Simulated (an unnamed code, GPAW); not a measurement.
# MnSe2 (model structure) sheet: optical absorption

Aim: how much light one layer of MnSe2 (model structure) absorbs, and at which energies. The cell was made here by substitution or stacking, whether or not such a phase is known. The cell is first relaxed with the unnamed code.

Method: DFT, LDA, plane-wave PAW (GPAW data sets), scalar-relativistic, RPA, optical limit, in GPAW 26.7.0.

Most raw output is cut from this account.

### Step 1. The starting structure

The cell holds 3 atoms: 2 Se and 1 Mn. Its edges and angles: a = 3.622 Å, b = 3.622 Å, c = 29.433 Å, α = 90.0°, β = 90.0°, γ = 60.0°. All S replaced by Se in a single layer of MnS2. Vacuum lies along c. The height across the vacuum is the one that the program set for its solve, not the one typed.

### Step 2. Relaxation

The structure was built or cut out here, so it is relaxed before any spectrum is computed.

This step: DFT, LDA, plane-wave PAW, default files, scalar-relativistic, relaxation (unnamed code).

Contents of input.yaml:

```yaml
crystal:
  lattice:
    - [3.6222678457, -2.9e-09, 0.0]
    - [1.8111339254, 3.1369759723, 0.0]
    - [0.0, 0.0, 18.61412791]
  atoms:
    - { symbol: Se, position: [0.0, 0.0, 0.57565133] }
    - { symbol: Se, position: [0.6666666667, 0.6666666667, 0.42434867] }
    - { symbol: Mn, position: [0.3333333333, 0.3333333333, 0.5], spin: 4.0 }
  periodic: [true, true, false]
magnetization:
  spin_polarized: true
kpoints:
  mp_grid: { grid: [7, 7, 1] }
scf:
  occupations: { method: fermi_dirac, width: 0.05 }
hamiltonian:
  xc: lda
output:
  forces: true
  stress: true
relax:
  f_tol: 0.02
  max_steps: 50
  cell: {}
```

On the command line:

```
$ dft run input.yaml --threads 1 --pin off --max-ram 4096MiB --backend cpu --events-out ev --progress --plain --runs-dir out
```

The job ended after 49 s (1 thread of Arm Neoverse V2, shared host; peak memory 0.58 GiB).

With the open boundary the program solves in a cell lengthened to 29.4 Å along the normal; volumes below are of that cell.

Relaxation path:

| step | energy less that of the first step (eV) | largest force component (eV/Å) | volume (Å³) |
| --- | --- | --- | --- |
| 1 | 0.0000 | 0.9413 | 334.44 |
| 2 | -0.2867 | 0.3059 | 310.71 |
| 3 | -0.4031 | 0.4472 | 281.45 |
| 4 | -0.4210 | 0.0580 | 277.11 |
| 5 | -0.4213 | 0.0027 | 277.81 |
| 6* | -0.4194 | 0.0029 | 277.81 |

Relaxation steps marked * repeat the geometry before them on a plane-wave basis chosen anew for their cell, so energy and pressure can jump there.

The run keeps the 12 symmetry operations that it works with, so distortions that break them were not tested.

| cell as run | before | after | change |
| --- | --- | --- | --- |
| a (Å) | 3.622 | 3.301 | -8.9 % |
| b (Å) | 3.622 | 3.301 | -8.9 % |

The atoms that moved most (Å, along periodic axes as changes of fractional coordinates times the final cell, across vacuum about the mean position):

| atom | dx | dy | dz | length |
| --- | --- | --- | --- | --- |
| Se1 | 0.000 | 0.000 | 0.048 | 0.048 |
| Se2 | 0.000 | 0.000 | -0.048 | 0.048 |

The relaxed structure:

```cif
data_structure
_symmetry_space_group_name_H-M 'P 1'
_symmetry_Int_Tables_number 1
_cell_length_a 3.3014
_cell_length_b 3.3014
_cell_length_c 29.4327
_cell_angle_alpha 90.000
_cell_angle_beta 90.000
_cell_angle_gamma 60.000
_cell_volume 277.81
loop_
_atom_site_label
_atom_site_type_symbol
_atom_site_fract_x
_atom_site_fract_y
_atom_site_fract_z
_atom_site_occupancy
Se1 Se 0.00000 0.00000 0.36569 1
Se2 Se 0.66667 0.66667 0.26674 1
Mn3 Mn 0.33333 0.33333 0.31621 1
```

The relaxation ends with a largest force component of 0.0029 eV/Å.

### Step 3. Ground state

First the ground state: is it a metal or has it a gap?

This step: DFT, LDA, plane-wave PAW (GPAW data sets), scalar-relativistic, ground state (GPAW 26.7.0).

The cell differs from the one that the last finished run ended in (c 29.433 → 18.614 Å).

Contents of gs.py:

```python
from ase import Atoms
from ase.dft.bandgap import bandgap
from gpaw import GPAW, PW, FermiDirac

atoms = Atoms(['Se', 'Se', 'Mn'],
              cell=[[3.301358413909, -0.000000002707, 0.000000000000],
                    [1.650679209298, 2.859060252089, 0.000000000000],
                    [0.000000000000, 0.000000000000, 18.614127910000]],
              scaled_positions=[[0.000000000000, 0.000000000000, 0.578225677200],
                                [0.666666666667, 0.666666666667, 0.421774322800],
                                [0.333333333333, 0.333333333333, 0.500000000000]],
              pbc=[True, True, False])
atoms.set_initial_magnetic_moments([0.0, 0.0, 4.0])
atoms.calc = GPAW(mode=PW(500), xc='LDA', kpts={'size': (8, 8, 1), 'gamma': True},
                  occupations=FermiDirac(0.05), maxiter=150, txt='gs.txt')
print('energy (eV)', atoms.get_potential_energy())
print('Fermi level (eV)', atoms.calc.get_fermi_level())
print('valence electrons', atoms.calc.get_number_of_electrons())
print('gap (eV)', bandgap(atoms.calc, output=None)[0])
print('direct gap (eV)', bandgap(atoms.calc, direct=True, output=None)[0])
print('moments', atoms.get_magnetic_moments().round(3).tolist())
atoms.calc.write('gs.gpw')
```

On the command line:

```
$ OMP_NUM_THREADS=1 python gs.py
```

Numbers from this step:

* energy: -20.19 eV
* Fermi energy: -1.323 eV
* electrons: 27
* site moments: -0.032, -0.032, 2.424 μB

There are states at the Fermi level within the smearing, so the occupations stay smeared and the carriers get a Drude term.

### Step 4. Bands for the response

The response needs many more empty bands than the density does.

This step: DFT, LDA, plane-wave PAW (GPAW data sets), scalar-relativistic, bands at fixed density (GPAW 26.7.0).

Contents of nscf.py:

```python
from ase.dft.bandgap import bandgap
from gpaw import GPAW, FermiDirac

calc = GPAW('gs.gpw').fixed_density(kpts={'size': (30, 30, 1), 'gamma': True}, nbands=53, convergence={'bands': 47},
                                    occupations=FermiDirac(0.05), txt='nscf.txt')
print('gap (eV)', bandgap(calc, output=None)[0])
print('direct gap (eV)', bandgap(calc, direct=True, output=None)[0])
print('top band over the Fermi level (eV)', min(calc.get_eigenvalues(kpt=k)[46] for k in range(len(calc.get_ibz_k_points()))) - calc.get_fermi_level())
calc.write('full.gpw', mode='all')
```

On the command line:

```
$ OMP_NUM_THREADS=1 python nscf.py
```

### Step 5. Dielectric function, RPA

Transitions between filled and empty bands, summed over the zone, give the optical response, so mesh, band count and broadening shape it.

The induced potential is part of this response.

This step: DFT, LDA, plane-wave PAW (GPAW data sets), scalar-relativistic, RPA, optical limit (GPAW 26.7.0).

Contents of df.py:

```python
from gpaw.response.df import DielectricFunction

df = DielectricFunction('full.gpw', frequencies={'type': 'nonlinear', 'domega0': 0.03, 'omega2': 8},
                        ecut=30,
                        eta=0.1,
                        nbands=47,
                        truncation='2D',
                        rate=0.05,
                        txt='df.txt')
for direction in ['x', 'z']:
    df.get_polarizability(xc='RPA', direction=direction, filename=f'df_{direction}.csv')
```

On the command line:

```
$ OMP_NUM_THREADS=1 python df.py
```

Numbers from this step:

- strongest absorbance peak: 3.342 eV
- peak absorbance: 12.38 %

The absorbance of the free sheet, E ∥ x has structure finer than the step of the table below, so its rows give means over 0.5 eV, whole bins alone (the curve runs from 0.305 to 17.6 eV). Peaks (eV: height): 1.31: 7.27, 2.59: 10.4, 3.34: 12.4, 10.45: 11.2.

The absorbance of the free sheet, E ∥ x by photon energy; means over each step:

| photon energy (eV) | absorbance of the free sheet, E ∥ x (%) |
| --- | --- |
| 1.0 | 5.57 |
| 1.5 | 6.34 |
| 2.0 | 6.44 |
| 2.5 | 9.80 |
| 3.0 | 9.87 |
| 3.5 | 11.3 |
| 4.0 | 8.98 |
| 4.5 | 9.09 |
| 5.0 | 7.06 |
| 5.5 | 6.84 |
| 6.0 | 6.45 |
| 6.5 | 6.24 |
| 7.0 | 6.65 |
| 7.5 | 7.40 |
| 8.0 | 8.20 |
| 8.5 | 8.03 |
| 9.0 | 9.29 |
| 9.5 | 9.64 |
| 10.0 | 10.4 |
| 10.5 | 11.1 |
| 11.0 | 9.94 |
| 11.5 | 8.46 |
| 12.0 | 7.78 |
| 12.5 | 7.36 |
| 13.0 | 7.02 |
| 13.5 | 6.08 |
| 14.0 | 5.74 |
| 14.5 | 5.55 |
| 15.0 | 4.96 |
| 15.5 | 4.64 |
| 16.0 | 5.05 |
| 16.5 | 5.20 |
| 17.0 | 5.29 |

The Im polarisability per area by photon energy; read off at these points:

| photon energy (eV) | E ∥ x (Å) | E ∥ z (Å) |
| --- | --- | --- |
| 0.50 | 16.2 | 0.00909 |
| 1.00 | 8.83 | 0.00485 |
| 1.50 | 7.30 | 0.0126 |
| 2.00 | 5.21 | 0.0191 |
| 2.39 | 7.21 | 0.0184 |
| 2.50 | 7.11 | 0.0182 |
| 3.00 | 5.72 | 0.0217 |
| 3.34 | 6.67 | 0.0199 |
| 3.50 | 5.83 | 0.0174 |
| 4.00 | 3.75 | 0.0116 |
| 4.50 | 3.67 | 0.0149 |
| 5.00 | 2.27 | 0.0113 |
| 5.50 | 2.08 | 0.0210 |
| 6.00 | 1.84 | 0.0336 |
| 6.50 | 1.57 | 0.113 |
| 7.00 | 1.59 | 0.0858 |
| 7.50 | 1.65 | 0.120 |
| 8.00 | 1.79 | 0.110 |
| 8.50 | 1.61 | 0.119 |
| 9.00 | 1.80 | 0.0938 |
| 9.50 | 1.74 | 0.0749 |
| 10.00 | 1.81 | 0.0880 |
| 10.50 | 1.89 | 0.123 |
| 11.00 | 1.59 | 0.132 |
| 11.50 | 1.28 | 0.145 |
| 12.00 | 1.14 | 0.182 |
| 12.50 | 1.02 | 0.195 |
| 13.00 | 0.940 | 0.197 |
| 13.50 | 0.737 | 0.190 |
| 14.00 | 0.684 | 0.212 |
| 14.50 | 0.650 | 0.187 |
| 15.00 | 0.545 | 0.194 |
| 15.50 | 0.492 | 0.213 |
| 16.00 | 0.544 | 0.245 |
| 16.50 | 0.520 | 0.259 |
| 17.00 | 0.518 | 0.311 |
| 17.50 | 0.452 | 0.373 |

The Re polarisability per area by photon energy:

| photon energy (eV) | E ∥ x (Å) | E ∥ z (Å) |
| --- | --- | --- |
| 1 | 0.0295 | 0.395 |
| 2 | 2.21 | 0.392 |
| 3 | 0.551 | 0.395 |
| 4 | -1.26 | 0.404 |
| 5 | -1.23 | 0.427 |
| 6 | -0.802 | 0.480 |
| 7 | -0.334 | 0.438 |
| 8 | -0.266 | 0.431 |
| 9 | -0.0968 | 0.404 |
| 10 | -0.364 | 0.467 |
| 11 | -0.975 | 0.472 |
| 12 | -0.986 | 0.487 |
| 13 | -0.859 | 0.451 |
| 14 | -0.765 | 0.468 |
| 15 | -0.703 | 0.502 |
| 16 | -0.562 | 0.563 |
| 17 | -0.597 | 0.608 |

### Step 6. Outcome

| Quantity | Value |
| --- | --- |
| strongest absorbance peak | 3.34 eV |
| peak absorbance | 12.4 % |

What this shows: At this level (LDA, RPA) the MnSe2 sheet is metallic or nearly so and absorbs 8.5 % of green light at normal incidence. In the base run the highest peak of the absorbance, the carriers’ rise at the lowest energies apart, is 12.4 % of normally incident light, at 3.34 eV (E ∥ x, up to 18 eV). The carriers' damping of 0.05 eV is typed, not computed; it shapes the response at the lowest energies. The magnetic state comes from one start and need not be the lowest. The sum runs over mesh points, so small or evenly spaced maxima can still be ripples of the mesh. The curves end at 18 eV, about where the summed bands run out. GPAW gives the polarisability directly, with the Coulomb interaction cut off across the sheet. In this version of GPAW the matrix elements of the optical limit are incomplete, which can lower ε − 1 by up to a tenth where first-row anions or d states rule, and shift it by more in d metals. GPAW's carrier term has the form −ωp²/(ω + i·rate)², which damps like twice the rate and fails at low energy, so the curves leave the lowest energies out.

[Machine, clock and banner lines and Python warnings are left out of the logs.]

[Logs are printed without paths, hosts, clocks, repeated set-up lines and the standing remarks that a program may print on its own settings, such as how far it seeks lower states.]

[Hosts, paths, dates, database ids (printed as entryN), source tags and the programs' standing remarks are cut or masked in the printed files.]
